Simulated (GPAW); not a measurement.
# How the form of the self-energy moves the gap of GaN (P6_3mc)

Wanted: the gap of GaN (P6_3mc) under several approximations, with cost.

Program: GPAW 26.7.0. Level of theory: PBE and many-body steps on it, plane waves. Results are calculated unless marked as measured.

Most raw output is cut from this account.

The database entry behind the starting cell differs from later determinations by our own check (about 0.3 % short, ideal inner coordinate), so it need not match the best structure at ambient conditions.

### Step 1. The starting structure

Symmetry: P6_3mc, No. 186, hexagonal system. The conventional cell has a = 3.180 Å, b = 3.180 Å, c = 5.166 Å, α = 90.00°, β = 90.00°, γ = 120.00°. Nearest to Ga lie 4 N at 1.94 to 1.95 Å. N has 4 Ga at 1.94 to 1.95 Å nearest. Farther neighbours and most contacts between anions are not listed.

As a file:

```xyz
4
Lattice="3.1800 0.0000 0.0000 -1.5900 2.7540 0.0000 0.0000 0.0000 5.1660" Properties=species:S:1:pos:R:3 pbc="T T T"
Ga    0.0000    1.8360    0.0000
Ga    1.5900    0.9180    2.5830
N     0.0000    1.8360    1.9373
N     1.5900    0.9180    4.5203
```

The cell and positions come from the Crystallography Open Database and are kept as given unless a step says otherwise.

### Step 2. Empty states on the mesh, 6×6×4 mesh, 198 bands

This step: GPAW 26.7.0; DFT, PBE, plane waves, PAW.

The sums over transitions need many empty states on a uniform mesh; this step solves for them.

Input file run.py:

```python
import json
import numpy as np
from gpaw.mpi import world
from gpaw import GPAW

calc = GPAW('gs.gpw').fixed_density(kpts={'size': (6, 6, 4), 'gamma': True},
    parallel={'domain': 1, 'band': 1},
    txt='nscf.txt')
calc.diagonalize_full_hamiltonian(nbands=198)
calc.write('full.gpw', mode='all')
res = {}
kpts = calc.get_ibz_k_points()
res['kpts'] = kpts
res['eigenvalues'] = [calc.get_eigenvalues(kpt=k) for k in range(len(kpts))]
res['n_electrons'] = calc.get_number_of_electrons()

if world.rank == 0:
    with open('result.json', 'w') as f:
        json.dump(res, f, default=lambda x: x.tolist())
```

Started as:

```
> mpirun -n 12 gpaw python run.py
```

Elapsed: 10 s, on 12 MPI ranks of Intel Xeon 6975P-C (Granite Rapids), shared host; peak memory 4 GiB.

Numbers from this step:

```
gap                                                           : 2.050 eV
k of the valence top                                          : 0, 0, 0
k of the conduction bottom                                    : 0, 0, 0
least direct gap                                              : 2.050 eV
k points computed                                             : 24
lowest point of the top converged band, above the valence top : 136.2501 eV
```

On this mesh the gap is 2.050 eV.

### Step 3. G0W0, Godby-Needs plasmon pole

Now the one-shot GW correction: screening in the RPA, then the self-energy of the levels asked for.

This step: G0W0 with a vertex from the rALDA kernel on PBE, plane waves, PAW.

Input file run.py:

```python
import json
import numpy as np
from gpaw.mpi import world
from gpaw.response.g0w0 import G0W0

gw = G0W0('full.gpw',
    filename='gw',
    kpts=[0],
    bands=(6, 10),
    ecut=150,
    nbands=188,
    integrate_gamma='WS',
    ppa=True,
    xc='rALDA',
    fxc_mode=None,
    fxc_modes=['GWP', 'GWS', 'GWG'],
    do_GW_too=True)
gw.calculate()
res = {mode: {k: v for k, v in r.items() if k != 'sigma_eskwn'}
       for mode, r in gw.all_results.items()}

if world.rank == 0:
    with open('result.json', 'w') as f:
        json.dump(res, f, default=lambda x: x.tolist())
```

Started as:

```
> mpirun -n 12 gpaw python run.py
```

The job ended after 7.1 min (12 MPI ranks; peak memory 8.1 GiB).

Numbers from this step:

| Item | Value |
| --- | --- |
| gap with the vertex in the polarisability | 3.406 eV |
| gap with the vertex in the self-energy | 3.663 eV |
| gap with the vertex in both | 3.544 eV |
| G0W0 gap on the points computed | 3.525 eV |
| least direct G0W0 gap on the computed points | 3.525 eV |
| Z at the valence top | 0.7832 |
| Z at the conduction bottom | 0.8153 |
| starting gap on the mesh | 2.050 eV |
| k of the valence top | 0, 0, 0 |
| k of the conduction bottom | 0, 0, 0 |

The gap on the mesh goes from 2.05 eV to 3.53 eV, a correction of +1.48 eV.

### Step 4. G0W0 with rALDA vertex

run.py, as its differences from that of step 3:

```diff
@@ -9,4 +9,4 @@
     bands=(6, 10),
-    ecut=150,
-    nbands=188,
+    ecut=90,
+    nbands=87,
     integrate_gamma='WS',
@@ -14,5 +14,3 @@
     xc='rALDA',
-    fxc_mode=None,
-    fxc_modes=['GWP', 'GWS', 'GWG'],
-    do_GW_too=True)
+    fxc_mode='GWG')
 gw.calculate()
```

Started as:

```
> mpirun -n 12 gpaw python run.py
```

It took 79 s on 12 MPI ranks; peak memory 5.1 GiB; 15 min of CPU time.

This step gave:

```yaml
quasiparticle_gap_on_the_points_computed: 3.432 eV
least_direct_quasiparticle_gap_on_the_computed_points: 3.432 eV
z_at_the_valence_top: 0.7902
z_at_the_conduction_bottom: 0.8257
starting_gap_on_the_mesh: 2.050 eV
k_of_the_valence_top: 0, 0, 0
k_of_the_conduction_bottom: 0, 0, 0
```

Against G0W0 in GPAW (6×6×4 mesh, 188 bands, screening to 150 eV, Godby-Needs plasmon pole), the gap moves by −0.094 eV.

### Step 5. The runs together

Times are wall times on 12 MPI ranks of Intel Xeon 6975P-C (Granite Rapids), shared host, good to a factor of about two.

```csv
run,mesh,bands,screening cutoff (eV),DFT gap (eV),gap on the mesh (eV),direct (eV),time
"G0W0, Godby-Needs plasmon pole",6×6×4,188,150,2.050,3.525,3.525,7.1 min
G0W0 with rALDA vertex,6×6×4,87,90,2.050,3.432,3.432,79 s
```

### Step 6. What came out

```yaml
g0w0_godby_needs_plasmon_pole: 3.525 eV
g0w0_with_ralda_vertex: 3.432 eV
known_limits: not at the basis limit; no spin-orbit coupling
```

G0W0 with rALDA vertex: −0.094 eV against G0W0, Godby-Needs plasmon pole, at other bands or cutoff, so not like for like. With the rALDA kernel as a vertex the gap is 3.41 eV (in the polarisability), 3.66 eV (in the self-energy) and 3.54 eV (in both), against 3.53 eV without. Bands and cutoff are finite, so the gap is not at the basis limit. The miss can reach some tenths of an eV and take either sign; the mesh is an error of its own. These stock PAW sets were not made for GW; the filled d or f shell of Ga lies in the frozen core, which bears on start and correction. In the G0W0 runs levels were corrected at 1 k point alone, so a gap called «on the mesh» is the least over those, and an edge elsewhere would be missed. The many-body steps are scalar-relativistic: spin-orbit coupling is not in them.

[Paths, hosts, dates, memory and timing lines, banners, echoed tables and standing remarks are left out of the program output.]

[Logs are printed without paths, hosts, clocks, repeated set-up lines and the standing remarks that a program may print on its own settings, such as how far it seeks lower states.]

[Runs of the session that timed out or met a known fault of the program may be left out.]

[Hosts, paths, dates, database ids (printed as entryN), source tags and the programs' standing remarks are cut or masked in the printed files.]
